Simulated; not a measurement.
# LiTaO3 (R3c): H_i (bond centre, by O), q = +1, part 2 of 2

Aim: the structure, spin and electronic states of H_i (bond centre, by O) in LiTaO3 (R3c) with charge +1. The model is a cell of 80 host atoms with 1 H put in.

Plane-wave PAW DFT, PBEsol; relaxation and single points of a defect supercell at fixed charge in a uniform background.

So far: The structure; Geometry, PBEsol.

## (2) Geometry, PBEsol (continued)

Level of this step: plane-wave PAW DFT, PBEsol; relaxation of all atoms of a defect supercell at fixed charge in a uniform background.

Step by step:

```
step  energy less that of the first step (eV)  largest force component (eV/Å)
   1                                   0.0000                         50.0228
   2                                 -12.1628                         12.7141
   3                                 -14.6498                          5.1362
   4                                 -15.7959                          0.8120
   5                                 -16.0707                          0.9186
   6                                 -16.2802                          1.4287
   7                                 -16.5585                          1.9799
   8                                 -16.9075                          2.3924
   9                                 -17.2544                          1.9855
  10                                 -17.6001                          1.1310
  11                                 -17.8457                          0.5318
  12                                 -17.9459                          0.4820
  13                                 -17.9573                          0.2705
  14                                 -17.9804                          0.1568
  15                                 -17.9784                          0.0965
  16                                 -17.9843                          0.0274
  17                                 -17.9848                          0.0104
```

Relaxation step 15 was tried and not accepted.

The atoms that moved most (Å, from the sites as typed, ahead of the random displacement):

```
atom      dx      dy      dz  length
 H81   0.354   0.601   1.469   1.626
 O56  -0.120   0.163   0.192   0.279
Li42   0.136   0.168  -0.090   0.234
 Ta3  -0.155   0.003  -0.108   0.189
 O70  -0.003  -0.096  -0.118   0.152
 Li2   0.014   0.012  -0.122   0.123
Li51   0.049  -0.055  -0.097   0.122
Ta54   0.040  -0.068   0.032   0.085
```

The largest force component ends at 0.0104 eV/Å, within the tolerance of 0.02 eV/Å. The energy fell by 17.98 eV, counted from the randomly displaced start.

Neighbours of H81 at the end:

```
atom  distance (Å)
 O56         1.027
 O70         1.600
Li42         1.961
 O68         2.350
Li71         2.415
 O55         2.488
 Ta3         2.501
Ta54         2.528
 O59         2.579
```

## (3) Single point

Defect states can disperse in a cell of this size, so the energy is taken again at a 2×2×2 shifted mesh, on the relaxed structure. This run also reports how far each state near the gap is spread.

The sampling is now a 2×2×2 shifted mesh.

File qp1.point/input.yaml:

```yaml
crystal:
  checkpoint: "../qp1.relax.run"
  host: checkpoint
total_charge: 1
basis:
  ecutwfc: 420
  xc_grid: 2
hamiltonian:
  xc: pbesol
kpoints:
  mp_grid: { grid: [2, 2, 2], shift: [0.5, 0.5, 0.5] }
scf:
  occupations: { method: fermi_dirac, width: 0.01 }
  max_iter: 80
output:
  forces: true
  eigenvalues: true
  charged_corrections:
    epsilon: [5.06, 5.06, 5.17]
    static_epsilon: [42.66, 42.66, 37.55]
    defect_position: [0.591548, 0.430982, 0.528446]
  eigenstates: { localisation: true }
  populations: true
  band_densities: [{ bands: [v1, v1] }, { bands: [c1, c1] }]
  write_density: true
  write_potential: true
  volumetric_format: npy
checkpoint:
  read: "../qp1.relax.run"
  write: "../qp1.point.run"
  compress: false
  write_wavefunctions: false
  write_every: 100000
```

Launch:

```
> dft run input.yaml --threads 4 --pin off --max-ram 7536MiB --backend cpu --events-out ev --progress --plain --runs-dir out
```

Numbers of over 12 decimals in the logs are rounded to 6 here.

The log of the run:

```text
[...]
crystal.checkpoint: the structure is that of <dir>, a `relax` run, at its step 17: its result, under pbesol at a charge of 1 e; 81 atoms read, 0 with a starting moment; crystal.structure_sha256 for this input is
[...]
Crystal: 81 atoms, lattice volume = 840.170 Å³
Basis set: ecut = 420 eV, 16399 PW (Γ), exchange–correlation on 150×150×150 points (8 copies of the dense FFT grid, shifted against one another)
Bands: 353, of which v1, the nominal top of the filled ones, is band 272 counted from 1 (271 counted from 0)
Symmetry: 1 space group operations
[...]
k-points: 4 of 8 (time reversal used)
[...]
Stability of the state it starts from, as read at its close in the unpolarized treatment: not read negative (Ritz values of 1 − χ₀K, real part plus size of imaginary part, from 1.2 to 1.7, by its mixing steps under no symmetry)
[...]
iter 1 solved again at ethr=4.54e-7 eV; its pass at ethr=3.10e-3 eV (dr2=2.47e-3 eV) is discarded
[...]
SCF iter   6: F=-187196.389116 eV  HF=-187196.389116 eV  |F-HF|=8.85e-9  |Δ(HF+E_count)|=   6.77e-8  Δρ=3.27e-6  dr2=9.03e-8  ethr=1.84e-11  ⟨swp⟩=8.5  Hψ=9486  notcnv=0
SCF 1 converged in 6 iterations: F = -187196.389116 eV  dr2 = 9.03e-8
[...]
SCF converged after 6 iterations
Free energy (F): -187196.389116 eV
[...]
Internal energy: -187196.389116 eV  (E = F + TS)
E sigma→0 (E₀):  -187196.389116 eV
Fermi energy:    9.612687 eV
[...]
--- Forces (eV/Å), atoms counted from 1 ---
  atom   1  Li     0.00086756    -0.00112492     0.00852131
  atom   2  Li     0.00023168     0.00013288     0.00660876
  atom   3  Ta     0.03015580     0.00531943    -0.09630013
  [... 11 atoms left out ...]
  atom  15  O     -0.01168388     0.00482023     0.04173164
  [... 21 atoms left out ...]
  atom  37  O     -0.00540931     0.00481712     0.02744291
  [... 4 atoms left out ...]
  atom  42  Li     0.00195585    -0.00249543     0.00880655
  [... 6 atoms left out ...]
  atom  49  O      0.00276219    -0.01018548     0.03662964
  [... 1 atom left out ...]
  atom  51  Li     0.00711491    -0.00068415     0.01050518
  [... 2 atoms left out ...]
  atom  54  Ta    -0.00939226     0.02045994    -0.09713693
  [... 1 atom left out ...]
  atom  56  O     -0.01218185    -0.02376425    -0.00323825
  [... 11 atoms left out ...]
  atom  68  O     -0.00194348     0.00568682     0.03653814
  [... 12 atoms left out ...]
  atom  81  H     -0.00454546     0.00590849     0.00982805
  max |Σ_I F_I| component: 2.43e-4 eV/Å
[...]
F Makov-Payne    = n/a  (the rows are of the electrons' constant alone; dft place-levels tells what screens the charge)
[...]
--- Band table (eV) ---
[...]
[... further k-points left out ...]
--- Löwdin populations: 81 sites ---
  site symbol       q [e]
     0     Li      2.2777
     1     Li      2.2776
     2     Ta     11.3179
  [... 11 atoms left out ...]
    14      O      6.7293
  [... 21 atoms left out ...]
    36      O      6.7230
  [... 4 atoms left out ...]
    41     Li      2.2715
  [... 6 atoms left out ...]
    48      O      6.7258
  [... 1 atom left out ...]
    50     Li      2.2779
  [... 2 atoms left out ...]
    53     Ta     11.3187
  [... 1 atom left out ...]
    55      O      6.7297
  [... 11 atoms left out ...]
    67      O      6.7272
  [... 12 atoms left out ...]
    80      H      0.6586
  spilling = 0.005269 (of n_electrons = 544.000000)
--- Band densities, each state counted as filled ---
  window                                       electrons  max residual (eV)  cut levels
  bands: [v1, v1]                               2.000000             2.6e-9           0
  bands: [c1, c1]                               2.000000             3.9e-5           0
```

Wall time 1.8 min (4 threads of Arm Neoverse V1, shared host); peak memory 5 GiB; 7 min of CPU time.

The column dr2 measures how far the density is from self-consistency, as an energy; F and HF (Harris–Foulkes) agree once it is small.

Under PBEsol at a 2×2×2 shifted mesh the largest force component on this structure is 0.12 eV/Å, so it isn't at rest in these settings.

From eigenstates.tsv, first k-point; energies on the run's zero. The participation number counts the atoms that a state is spread over, of 81; bands count from 0.

```
spin  band  energy (eV)  occupation  participation  largest share on  share
both   266        7.503        2.00           37.7               O15   0.05
both   267        7.516        2.00           45.3               O19   0.04
both   268        7.532        2.00           38.9               O57   0.05
both   269        7.542        2.00           34.6                O6   0.05
both   270        7.634        2.00           46.0               O76   0.03
both   271        7.663        2.00           49.3               O59   0.03
both   272       11.563        0.00           20.2               Ta3   0.12
both   273       11.623        0.00           20.8               Ta3   0.12
both   274       11.698        0.00           25.5              Ta33   0.09
both   275       11.730        0.00           29.0              Ta14   0.07
both   276       11.760        0.00           25.4               Ta4   0.07
```

Under PBEsol at the first k-point of a 2×2×2 shifted mesh, the highest filled state is spread over 49 of 81 atoms, and the lowest empty one, 3.90 eV above it, is spread over 20 of 81 atoms.

Löwdin populations of the atoms near the centre, and their excess over far atoms of the same element, which can also hold differences between inequivalent host sites (the log counts sites from 0):

```
atom  distance from the centre (Å)  electrons  excess
 O56                          0.97      6.730   0.003
 Ta3                          1.15     11.318  -0.002
 H81                          1.63      0.659       -
 O15                          2.23      6.729   0.003
 O68                          2.25      6.727   0.001
 O37                          2.27      6.723  -0.003
 O49                          2.28      6.726  -0.001
Li51                          2.62      2.278  -0.001
```

Smooth density of the highest filled band in the ac plane at fractional y = 0.431, through the centre, with atoms of Li and O and H within 0.45 Å of it.

Ten steps, logarithmic in the rise over the least value, from '0' (0.00 Å⁻³) to '9' (0.12 Å⁻³), each cell a mean:
```
0000123210000000000023210000000
0000001100000001100001110000000
2223210000000013432321000000000
3566641000000013687874100000001
2578863100100002589997311110000
1256553200111001246676421111000
0012211100011000012213310011100
0000000000000000000000000000000
0001100000000000001110000122100
0012321000011000002331000012210
0012443100001000001343000001110
0001233200000000000134310000000
0000012100000000000013320000000
1110000000000000110000110000000
2333100000000001232210000000001
3576531000000001366542000000001
2577863100000001257764100000000
1245654210110000124454210010000
0011232100010000001112100001000
0000000000000000000000000000000
0011110000000000012221000000000
0013432000011100013443100011100
0012554200001100102455310001100
0001354310000000000244310000000
```
Columns run along a (10.9 Å), rows up along c (10.9 Å). Atoms in or near the plane, at fractional coordinates: Li at (0.39, 0.39), O at (0.11, 0.31), Li at (0.39, 0.89), O at (0.11, 0.81), Li at (0.91, 0.37), O at (0.61, 0.31), Li at (0.89, 0.89), O at (0.69, 0.55), O at (0.61, 0.81), H at (0.71, 0.51).

Smooth density of the lowest empty band in the ac plane at fractional y = 0.431, through the centre, with atoms of Li and O and H within 0.45 Å of it.

Ten steps, logarithmic in the rise over the least value, from '0' (0.00 × 1e-2 Å⁻³) to '9' (8.90 × 1e-2 Å⁻³), each cell a mean:
```
4541000000000124677420000000012
2221000000000012456531000000001
0111000000000001234421000000000
0011100000000000025421000000000
0012100000000000014520000000000
0001100000000000002431000000000
0000000000000000000111100000000
0000011100001221000112210001111
3200001210011344310022221013333
6520001110123357631123321013455
6641000110035548962234421002454
6641220000025777996333321000245
5643331000013566798522210000013
2322322000001345357641000000001
1111121000000122224431000000000
0123210000000000013310000000000
0133310000000000012320000000000
0012100000001000001222100000000
0000011000001110001111110000000
0000001100001222101221100000000
1000000100012344320111100001222
3200000000013455542011100001233
3210000000001233443210000001122
4420000000000124664111000000012
```
Columns run along a (10.9 Å), rows up along c (10.9 Å). Atoms in or near the plane, at fractional coordinates: Li at (0.39, 0.39), O at (0.11, 0.31), Li at (0.39, 0.89), O at (0.11, 0.81), Li at (0.91, 0.37), O at (0.61, 0.31), Li at (0.89, 0.89), O at (0.69, 0.55), O at (0.61, 0.81), H at (0.71, 0.51).

Electrostatic potential energy in the ac plane at fractional y = 0.431, through the centre, with atoms of Li and O and H within 0.45 Å of it. With pseudopotentials it is smooth inside the atoms' cores, unlike the true potential.

Values in eV, 13 rows by 16 columns, each cell a mean:
```
 -9 -11   5  11  11   5   8   7  -8 -11   5  11  11   5   8   7
  6 -10   5  13  12  -3 -10   8   6 -11   5  13  12  -2  -9   8
 10 -21 -22  11  14  12   5   9  10 -21 -23  11  14  12   6   9
 13  11   2  10  14  14  13  13  14  11   3  11  14  14  13  12
  8  12  12  11  12  12   9   6  10  12  11  11  12  13   9   4
-21  -2  -1  10  13  12   4 -14 -13   2 -17  -5  10  12   6 -17
-25 -17  -1   7  12  11  10  -5 -21  -7  -5 -13   7  11  11  -3
  4  -2   8  12  10  -1   3  10   4   1  10  13  11   4   4  10
  3 -27  -7  13  13   4  -6   8   5 -27  -8  13  13   6  -8   4
 12  -4 -15  11  14  13  11  11  13  -3 -15  10  14  13  10  10
 12  13  12  11  13  13  11  10  12  13  12  11  13  13  11  10
 -4   8  10  12  13  12   6  -7  -4   8   9  12  13  12   6  -7
-30 -12  -7   7  13  13   9 -13 -30 -12  -6   7  13  13   9 -13
```
Columns run along a (10.9 Å; values clipped at the 3rd and 97th percentile), rows up along c (10.9 Å). Atoms in or near the plane, at fractional coordinates: Li at (0.39, 0.39), O at (0.11, 0.31), Li at (0.39, 0.89), O at (0.11, 0.81), Li at (0.91, 0.37), O at (0.61, 0.31), Li at (0.89, 0.89), O at (0.69, 0.55), O at (0.61, 0.81), H at (0.71, 0.51).

From the caveats of place-levels on the PBEsol run of this state at a 2×2×2 shifted mesh, each cut to its opening words:

- charge +1: it parts from the run at its places by a charge that spreads by about 3.4 Å along one vector (1.5 Å or more is wide), by its potential at epsilon [5.06, 5.06, [...]
- charge +1: its displacements don't fall off away from the defect: farther atoms stand 0.041 Å off the host's places

## (4) What came out

| Property | Result |
| --- | --- |
| charge | +1 |
| total moment | none, the run has no spin polarisation |
| energy gained in the first finished relaxation of this state as set up | 17.98 eV, from the start as set up |
| largest displacement from the places given at the start | 1.63 Å |
| neighbours of H81 | O 1.03, O 1.60, Li 1.96, O 2.35, Li 2.41, O 2.49, Ta 2.50, Ta 2.53 Å |
| highest filled state at the first k-point | spread over 49 of 81 atoms |
| lowest empty state at the first k-point | 3.90 eV above it, spread over 20 of 81 atoms |

At charge +1 the cell relaxes by 17.98 eV from its start (a figure that depends in part on that start) in its first finished relaxation; after the last one (PBEsol) atoms stand up to 1.63 Å from the places given at the start; at the first k-point the highest filled state is spread over 49 of 81 atoms and the lowest empty one lies 3.90 eV above it. place-levels (PBEsol) holds charge +1 at 0 μB, and puts (+1/0) at 3.74 eV above the valence top, with a gap of 3.85 eV. The energy fell by 17.985 eV from the randomly displaced start; against the sites as typed, H81 ends farthest off, by 1.63 Å. H81 ends 1.63 Å from where it was put, so the defect's name tells the start alone. Against a neutral run at the same places, place-levels reads the difference in charge as wide (3.44 Å where it is widest against the cell, wide from 1.47 Å); the carrier so read can be that of either run. Keep in mind: PBEsol makes the gap too small and tends to spread out bound carriers; spin–orbit coupling, which can matter with heavy atoms, is left out; force components of up to 0.12 eV/Å remain in a run at the final settings.

[Logs are printed without paths, hosts, clocks, repeated set-up lines and the standing remarks that a program may print on its own settings, such as how far it seeks lower states.]

[Hosts, paths, dates, database ids (printed as entryN), source tags and the programs' standing remarks are cut or masked in the printed files.]

[A defect's name tells the site on which it was built; relaxed atoms can leave that site.]

[For some hosts the program warned that the k-mesh of the response run may be too coarse for force constants and the static dielectric constant; such warnings are not shown here.]
